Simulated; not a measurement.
# Bands by layer and vacuum level of trilayer CaHCl, part 4 of 4

Aim: the bands that angle-resolved photoemission would see on trilayer CaHCl, and the vacuum level.

DFT, LDA, plane-wave PAW, default files, scalar-relativistic.

So far, gap on the k-mesh (eV): step 2 (the crystal that the slab is cut from) 4.07.

## Step 5: A slab without images along the normal

Cutting the Coulomb interaction along the normal removes the images by another route.

input.yaml reads:

```yaml
crystal:
  lattice:
    - [3.851, 0.0, 0.0]
    - [0.0, 3.851, 0.0]
    - [0.0, 0.0, 32.90721]
  atoms:
    - { symbol: Cl, position: [0.5, 0.0, 0.7561973336] }
    - { symbol: Ca, position: [0.0, 0.5, 0.7246681931] }
    - { symbol: H, position: [0.5, 0.5, 0.6880775712] }
    - { symbol: H, position: [0.0, 0.0, 0.6880775712] }
    - { symbol: Ca, position: [0.5, 0.0, 0.6513177596] }
    - { symbol: Cl, position: [0.0, 0.5, 0.6223320488] }
    - { symbol: Cl, position: [0.5, 0.0, 0.5657655699] }
    - { symbol: Ca, position: [0.0, 0.5, 0.5369364562] }
    - { symbol: H, position: [0.5, 0.5, 0.5] }
    - { symbol: H, position: [0.0, 0.0, 0.5] }
    - { symbol: Ca, position: [0.5, 0.0, 0.4630635438] }
    - { symbol: Cl, position: [0.0, 0.5, 0.4342344301] }
    - { symbol: Cl, position: [0.5, 0.0, 0.3776679512] }
    - { symbol: Ca, position: [0.0, 0.5, 0.3486822404] }
    - { symbol: H, position: [0.5, 0.5, 0.3119224288] }
    - { symbol: H, position: [0.0, 0.0, 0.3119224288] }
    - { symbol: Ca, position: [0.5, 0.0, 0.2753318069] }
    - { symbol: Cl, position: [0.0, 0.5, 0.2438026664] }
  periodic: [true, true, false]
kpoints:
  mp_grid: { grid: [8, 8, 1] }
scf:
  occupations: { method: fermi_dirac, width: 0.02 }
  n_extra_bands: 16
hamiltonian:
  xc: lda
  pseudopotentials: { kind: paw }
output:
  forces: true
  write_potential: true
  volumetric_format: []
  dos:
    projected:
      site_lists:
        layer_1: [0]
        layer_2: [1]
        layer_3: [3, 2]
        middle: [7, 8, 9, 10]
        other_layers: [4, 5, 6, 11, 12, 13, 14, 15, 16, 17]
    de: 0.05
    e_range: [-30, 12]
    method: { smearing: { sigma: 0.12, scheme: gaussian } }
```

Started as:

```sh
$ dft run input.yaml --threads 4 --pin off --max-ram 12288MiB --backend cpu --events-out ev --progress --plain --runs-dir out
```

Numbers of over 12 decimals in the logs are rounded to 6 here.

What it wrote:

```text
Warning: crystal.periodic: the lattice vector that does not repeat stood 0.000° off the slab's normal, 32.907 Å along it as the deck builds it. The run solves the slab on a vector along the normal, 57.523 Å long, with every atom where it was (on the deck's vector they left 16.05 Å outside them, and the widest stretch free of ions among them is 1.86 Å). A fractional position that the run reports is one of the run's ce [...]
crystal.periodic: the lattice vector that does not repeat stood 0.000° off the slab's normal, 32.907 Å along it as the deck builds it. The run solves the slab on a vector along the normal, 57.523 Å long, with every atom where it was (on the deck's vector they left 16.05 Å outside them, and the widest stretch free of ions among them is 1.86 Å). A fractional position that the run reports is one of the run's cell, which [...]
[...]
Crystal: 18 atoms, lattice volume = 853.077 Å³
Basis set: ecut = 420 eV, 16785 PW (Γ)
Bands: 70, of which v1, the nominal top of the filled ones, is band 54 counted from 1 (53 counted from 0)
Symmetry: 16 space group operations
[...]
k-points: 15 of 64
[...]
SCF iter   1: F=—  HF=-17022.093865 eV  |F-HF|=—  |Δ(HF+E_count)|=         —  Δρ=5.26e-3  dr2=1.89e-1  ethr=1.77e-3  ⟨swp⟩=22.7  Hψ=9887  notcnv=0  defer=17
[...]
SCF iter   8: F=-17022.032776 eV  HF=-17022.032776 eV  |F-HF|=8.75e-9  |Δ(HF+E_count)|=   3.72e-8  Δρ=1.44e-6  dr2=1.97e-8  ethr=9.26e-11  ⟨swp⟩=33.7  Hψ=12512  notcnv=0
SCF 1 converged in 8 iterations: F = -17022.032776 eV  dr2 = 1.97e-8
[...]
SCF converged after 8 iterations
Free energy (F): -17022.032776 eV
[...]
Internal energy: -17022.032776 eV  (E = F + TS)
E sigma→0 (E₀):  -17022.032776 eV
Fermi energy:    -4.784310 eV
[...]
--- Forces (eV/Å), atoms counted from 1 ---
  atom   1  Cl     0.00000000     0.00000000     0.07712268
  atom   2  Ca     0.00000000     0.00000000     0.07877637
  atom   3  H      0.00000000     0.00000000     0.00982073
  atom   4  H     -0.00000000     0.00000000     0.00982073
  atom   5  Ca     0.00000000     0.00000000     0.02936375
  atom   6  Cl     0.00000000     0.00000000     0.02630579
  atom   7  Cl     0.00000000     0.00000000     0.00004557
  atom   8  Ca     0.00000000     0.00000000    -0.01011850
  atom   9  H      0.00000000     0.00000000    -0.00000000
  atom  10  H      0.00000000     0.00000000     0.00000000
  atom  11  Ca     0.00000000     0.00000000     0.01011850
  atom  12  Cl     0.00000000     0.00000000    -0.00004557
  atom  13  Cl     0.00000000     0.00000000    -0.02630579
  atom  14  Ca     0.00000000     0.00000000    -0.02936375
  atom  15  H      0.00000000     0.00000000    -0.00982073
  atom  16  H      0.00000000     0.00000000    -0.00982073
  atom  17  Ca     0.00000000     0.00000000    -0.07877637
  atom  18  Cl     0.00000000     0.00000000    -0.07712268
  max |Σ_I F_I| component: 5.17e-29 eV/Å
--- Band table (eV; the first three rows and the last of 15) ---
  k-point 0: bands = [... 50 lower, -6.9279, -6.9079, -6.8762, -6.6947, -2.9381, -2.6594, -2.4162, -1.9512 (-1.9512°), ... 12 higher]
  k-point 1: bands = [... 50 lower, -6.8630, -6.8589, -6.7778, -6.7078, -2.6471, -2.4160, -2.2031, -1.9590, ... 12 higher]
  k-point 2: bands = [... 50 lower, -6.8401, -6.8289, -6.7128, -6.6735, -2.1301, -1.9841, -1.9434, -1.9223, ... 12 higher]
  k-point 14: bands = [... 50 lower, -7.3560, -7.3560, -7.1632, -7.1632, -2.0900, -2.0900, -1.6866, -1.6866, ... 12 higher]
  ° read free of the cell's end (the report's vacuum.weakly_bound_levels)
```

The job ended after 35 s (4 threads of Intel Xeon Platinum 8488C (Sapphire Rapids), shared host; peak memory 2 GiB; 2.2 min of CPU time).

This step gave:

| Quantity | Value |
| --- | --- |
| Fermi energy | -4.784 eV |

Simulated valence spectra by photon energy, shown to 13 eV, since a deeper line would dwarf them at some energies; the 100 % can be that line's tail at the edge; this run's widths, added to any smearing of the DOS itself: Gaussian 0.1 eV, Lorentzian 0.1 eV plus 0.05 an eV of depth. The intensity by binding energy, zero at the valence-band maximum; values in % of the maximum within 13 eV:

```csv
binding energy (eV),21.2 eV,100 eV,1486.7 eV,2984.3 eV,5414.7 eV
-1.0,0.978,0.842,1.01,1.16,1.18
-0.5,2.18,1.63,1.65,1.83,1.82
0.0,33.8,20.7,15.9,16.8,15.8
0.5,49.2,28.5,20.5,21.8,21.0
1.0,7.36,5.74,5.45,5.72,5.34
1.5,28.1,27.9,28.5,28.5,25.0
2.0,96.8,95.0,97.1,97.4,85.5
2.5,63.6,59.8,65.4,66.8,60.0
3.0,37.0,32.7,39.4,42.2,40.3
3.5,24.5,19.7,28.0,30.8,30.1
4.0,28.3,20.2,34.1,38.3,38.3
4.5,5.58,4.28,7.14,8.22,8.46
5.0,1.75,1.61,2.69,3.20,3.39
5.5,0.962,1.03,1.86,2.30,2.54
6.0,0.632,0.801,1.57,2.02,2.31
6.5,0.454,0.687,1.47,1.95,2.30
7.0,0.345,0.632,1.46,2.00,2.41
7.5,0.272,0.612,1.52,2.13,2.62
8.0,0.220,0.617,1.63,2.34,2.93
8.5,0.183,0.644,1.79,2.63,3.35
9.0,0.154,0.694,2.03,3.03,3.92
9.5,0.132,0.771,2.34,3.58,4.70
10.0,0.114,0.885,2.79,4.35,5.80
10.5,0.0999,1.05,3.44,5.49,7.43
11.0,0.0881,1.32,4.44,7.25,9.99
11.5,-,1.77,6.12,10.2,14.4
12.0,-,2.64,9.33,16.0,22.8
12.5,-,4.77,16.9,29.8,43.1
```

The planar mean, electrostatic potential oscillates, so the rows of the table below give means over windows of 2 Å about each position, cut where the curve ends. Its maxima inside the range that stand out by 2 % of the span (Å: eV): 9.9: 1.18, 10.6: 1.18, 13.4: 3.62, 16.1: 1.27, 16.8: 1.26, 19.6: 3.62, 22.3: 1.19, 23.0: 1.18. Its minima: 8.9: -5.56, 10.2: 0.207, 11.9: -6.51, 14.8: -6.57, 16.4: 0.288, 18.1: -6.56, 21.0: -6.52, 22.6: 0.232, 24.0: -5.56.

From the valence-band maximum. Planar mean, electrostatic potential against z; means over each step:

```csv
z (Å),"planar mean, electrostatic potential (eV)"
0,6.67
2,6.67
4,6.67
6,6.47
8,-2.21
10,-0.812
12,-4.40
14,-1.81
16,-1.31
18,-4.47
20,-1.18
22,-2.05
24,-3.83
26,4.03
28,6.67
30,6.67
32,6.67
34,6.67
36,6.67
38,6.67
40,6.67
42,6.67
44,6.67
46,6.67
48,6.67
50,6.67
52,6.67
54,6.67
56,6.67
```

Spectra as before, but with a recipe of its own (widths, and in some runs the light), which changes peak heights and what is resolved: Gaussian 0.1 eV, Lorentzian 0.1 eV plus 0.05 times the binding energy, unpolarised light, analyser at 60°, emission 0° from the normal, Fermi edge at 300 K; some photon energies differ too.

The two runs compared:

```csv
quantity,this run,base run,difference
"ionisation potential, upper face (eV)",6.6735,6.6731,4.0e-4
upper vacuum level less the lowest empty level (Kohn–Sham affinity) (eV),2.938,2.9377,3.0e-4
gap on the k-mesh (eV),3.7354,3.7354,-4.9e-6
```

The ionisation potential, upper vacuum level less the lowest empty level (Kohn–Sham affinity) and gap on the k-mesh move by 0.00 eV at most against the base run, so this change doesn't matter for them.

## Step 6: Maps in the surface zone

Analysers record intensity over the zone at fixed energy, so the same weights are taken on a square grid of wave vectors.

Changes to input.yaml since step 5:

```diff
@@ -24,3 +24,2 @@
     - { symbol: Cl, position: [0.0, 0.5, 0.2438026664] }
-  periodic: [true, true, false]
 kpoints:
@@ -37,12 +36,18 @@
   volumetric_format: []
-  dos:
-    projected:
-      site_lists:
-        layer_1: [0]
-        layer_2: [1]
-        layer_3: [3, 2]
-        middle: [7, 8, 9, 10]
-        other_layers: [4, 5, 6, 11, 12, 13, 14, 15, 16, 17]
-    de: 0.05
-    e_range: [-30, 12]
-    method: { smearing: { sigma: 0.12, scheme: gaussian } }
+  eigenstates:
+    kpoints:
+      - [0.3797394, 0.3797394, 0.0]
+      - [0.4314278, 0.3797394, 0.0]
+      - [0.4831162, 0.3797394, 0.0]
+      - [-0.4651954, 0.3797394, 0.0]
+      - [-0.413507, 0.3797394, 0.0]
+      - [-0.3618187, 0.3797394, 0.0]
+      # [... 83 more points ...]
+      - [0.0, -0.0516884, 0.0]
+      - [0.0, 0.0, 0.0]
+    e_range: [-3.0, 1.5]
+    unfold:
+      supercell_matrix: [[1, 0, 0], [0, 1, 0], [0, 0, 1]]
+      layers:
+        axis: 3
+        edges: [0.122249, 0.330302, 0.413498, 0.586502, 0.669696, 0.877749]
```

What it wrote:

```text
[...]
Crystal: 18 atoms, lattice volume = 488.021 Å³
Basis set: ecut = 420 eV, 9613 PW (Γ)
Bands: 70, of which v1, the nominal top of the filled ones, is band 54 counted from 1 (53 counted from 0)
Symmetry: 16 space group operations
[...]
k-points: 15 of 64
[...]
SCF iter   1: F=—  HF=-17022.097612 eV  |F-HF|=—  |Δ(HF+E_count)|=         —  Δρ=7.05e-3  dr2=1.93e-1  ethr=1.77e-3  ⟨swp⟩=16.5  Hψ=7923  notcnv=0  defer=9
[...]
SCF iter   7: F=-17022.032800 eV  HF=-17022.032800 eV  |F-HF|=1.11e-9  |Δ(HF+E_count)|=   5.55e-8  Δρ=3.34e-6  dr2=4.16e-8  ethr=9.26e-11  ⟨swp⟩=24.3  Hψ=10265  notcnv=0
SCF 1 converged in 7 iterations: F = -17022.032800 eV  dr2 = 4.16e-8
[...]
SCF converged after 7 iterations
Free energy (F): -17022.032800 eV
[...]
Internal energy: -17022.032800 eV  (E = F + TS)
E sigma→0 (E₀):  -17022.032800 eV
Fermi energy:    2.163624 eV
[...]
--- Forces (eV/Å), atoms counted from 1 ---
  atom   1  Cl     0.00000000     0.00000000     0.07659867
  atom   2  Ca     0.00000000     0.00000000     0.07867210
  atom   3  H      0.00000000     0.00000000     0.00984778
  atom   4  H      0.00000000     0.00000000     0.00984778
  atom   5  Ca     0.00000000     0.00000000     0.02930421
  atom   6  Cl     0.00000000     0.00000000     0.02613641
  atom   7  Cl     0.00000000     0.00000000     0.00019447
  atom   8  Ca     0.00000000     0.00000000    -0.01023930
  atom   9  H      0.00000000     0.00000000     0.00000000
  atom  10  H      0.00000000     0.00000000     0.00000000
  atom  11  Ca     0.00000000     0.00000000     0.01023930
  atom  12  Cl     0.00000000     0.00000000    -0.00019447
  atom  13  Cl     0.00000000     0.00000000    -0.02613641
  atom  14  Ca     0.00000000     0.00000000    -0.02930421
  atom  15  H      0.00000000    -0.00000000    -0.00984778
  atom  16  H     -0.00000000     0.00000000    -0.00984778
  atom  17  Ca     0.00000000     0.00000000    -0.07867210
  atom  18  Cl     0.00000000     0.00000000    -0.07659867
  max |Σ_I F_I| component: 1.39e-17 eV/Å
--- Band table (eV; the first three rows and the last of 15) ---
  k-point 0: bands = [... 50 lower, 0.0200, 0.0400, 0.0717, 0.2532, 4.0099, 4.2885, 4.5317, 4.9968, ... 12 higher]
  k-point 1: bands = [... 50 lower, 0.0849, 0.0890, 0.1701, 0.2402, 4.3008, 4.5319, 4.7449, 4.9889, ... 12 higher]
  k-point 2: bands = [... 50 lower, 0.1078, 0.1190, 0.2351, 0.2744, 4.8178, 4.9638, 5.0045, 5.0256, ... 12 higher]
  k-point 14: bands = [... 50 lower, -0.4080, -0.4080, -0.2152, -0.2152, 4.8579, 4.8579, 5.2613, 5.2613, ... 12 higher]
```

It took 62 s on 4 threads; peak memory 2 GiB; 4.1 min of CPU time.

This step gave:

```
Fermi energy : 2.164 eV
```

A(k, E = -0.30 eV), top over kx and ky. Zero: valence-band maximum; centre [0, 0, 0]; axes [1, 0, 0], [0, 1, 0].

Ten even steps from '_' (0.36 eV⁻¹) to '@' (4.63 eV⁻¹):
```
..________..::++**####++==++####**++::..________..
____________..==******++++++******==..____________
____________..--##****++==++****##--..____________
____________..--##**++++==++++**##--..____________
____________::==******++++++******==::____________
..________..--++##%%**++==++**%%##++--..________..
::......::--++%%@@##++======++##@@%%++--::......::
++==----==++%%@@##++==========++##@@%%++==----==++
****####**##@@##++==============++##@@##**####****
##********%%##++==--------------==++##%%********##
##****++****++====----======----====++****++****##
++++++++++++======--==++**++==--======++++++++++++
==++====++========--==******==--========++====++==
++++++++++++======--==++**++==--======++++++++++++
##****++****++====----======----====++****++****##
##********%%##++==--------------==++##%%********##
****####**##@@##++==============++##@@##**####****
++==----==++%%@@##++==========++##@@%%++==----==++
::......::--++%%@@##++======++##@@%%++--::......::
..________..--++##%%**++==++**%%##++--..________..
____________::==******++++++******==::____________
____________..--##**++++==++++**##--..____________
____________..--##****++==++****##--..____________
____________..==******++++++******==..____________
..________..::++**####++==++####**++::..________..
```
Columns: kx (Å⁻¹) from -1.01 to 1.01; rows upwards: ky (Å⁻¹) from -1.01 to 1.01.

Levels are drawn here with a half width of 0.08 eV, so heights of A(k,E) don't compare between steps with other widths.

In the map at -0.30 eV the intensity peaks 0.60 Å⁻¹ from the map's centre (the map runs past the first zone), and 72 % of the points pass 30 % of that peak; the grid step of 0.08 Å⁻¹ is coarse against sharp contours.

## Step 7: Another try

In this try the input is made faulty on purpose, to show what that does.

This step: DFT, LDA, plane-wave PAW, default files, scalar-relativistic; changed: ecutwfc = 400, scf.max_iter = 60.

input.yaml, the sections that differ from step 6:

```yaml
scf:
  occupations: { method: fermi_dirac, width: 0.02 }
  n_extra_bands: 16
  max_iter: 60
output:
  forces: true
  write_potential: true
  volumetric_format: []
  dos:
    projected:
      site_lists:
        layer_1: [0]
        layer_2: [1]
        layer_3: [3, 2]
        middle: [7, 8, 9, 10]
        other_layers: [4, 5, 6, 11, 12, 13, 14, 15, 16, 17]
    de: 0.05
    e_range: [-30, 12]
    method: { smearing: { sigma: 0.12, scheme: gaussian } }
ecutwfc: 400
# crystal, kpoints, hamiltonian: as in step 6
```

What it wrote:

```text
Error: YAML parse error: error: line 49 column 1: unknown field `ecutwfc`, expected one of crystal, accuracy, basis, kpoints, hamiltonian, magnetization, projection, total_charge, correlation, batch, efield, external_charges, scf, relax, neb, saddle, md, ramp, phonons, dielectric, real_time, elastic, magnetic_configurations, gw, evaluate, workflow, output, checkpoint, execution
  --> <input>:49:1
   |
47 |     e_range: [-30, 12]
48 |     method: { smearing: { sigma: 0.12, scheme: gaussian } }
49 | ecutwfc: 400
   | ^ unknown field `ecutwfc`, expected one of crystal, accuracy, basis, kpoints, hamiltonian, magnetization, projection, total_charge, correlation, batch, efield, external_charges, scf, relax, neb, saddle, md, ramp, phonons, dielectric, real_time, elastic, magnetic_configurations, gw, evaluate, workflow, output, checkpoint, execution
```

It took 0.03 s on 4 threads; peak memory 0.032 GiB.

The run ended with an error.

The program's message: “Error: YAML parse error: error: line 49 column 1: unknown field `ecutwfc`, expected one of crystal, accuracy, basis, kpoints, hamiltonian, magnetization, projection, total_charge, correlation, batch, …”

The change that led to it: ecutwfc = 400.

## Step 8: Outcome

```
ionisation potential          : 6.67 eV
electron affinity (Kohn–Sham) : 2.94 eV
```

What this shows: The valence top of trilayer CaHCl lies 6.67 eV below the vacuum and the lowest empty level 2.94 eV. At 21.2 eV the valence spectrum has its highest listed peaks within 10.8 eV at 0.3 eV (H 1s), 2.0 eV (Cl 3p) and 3.9 eV (Cl 3p). At 1486.7 eV the valence spectrum has its highest listed peaks within 13 eV at 0.3 eV (Cl 3p), 2.0 eV (Cl 3p) and 3.9 eV (Cl 3p), and the deeper Ca 3p line at 19.5 eV is higher still (without the spin–orbit splitting that a measurement shows). The shell named is the one with most of the intensity, cross sections included, not always the one with most states there. In the main run, from 1486.7 eV towards hard X-rays the Cl 3s share grows by 29 points, as its cross section falls more slowly with photon energy than those of the shells it gains on. With Coulomb interaction cut along the normal, the ionisation potential stays within 0.02 eV. The in-plane lattice is the parent's, not this functional's own, and band edges are sensitive to such strain. The affinity uses the Kohn–Sham gap, which is too small, so the true affinity is lower and the true ionisation potential usually higher.

[Logs are printed without paths, hosts, clocks, repeated set-up lines and the standing remarks that a program may print on its own settings, such as how far it seeks lower states.]

[Hosts, paths, dates, database ids (printed as entryN), source tags and the programs' standing remarks are cut or masked in the printed files.]

[Maps of the electrostatic potential energy from the program leave out the sawtooth potential of an applied field or a dipole correction, so their vacuum need not be flat; work functions include it.]
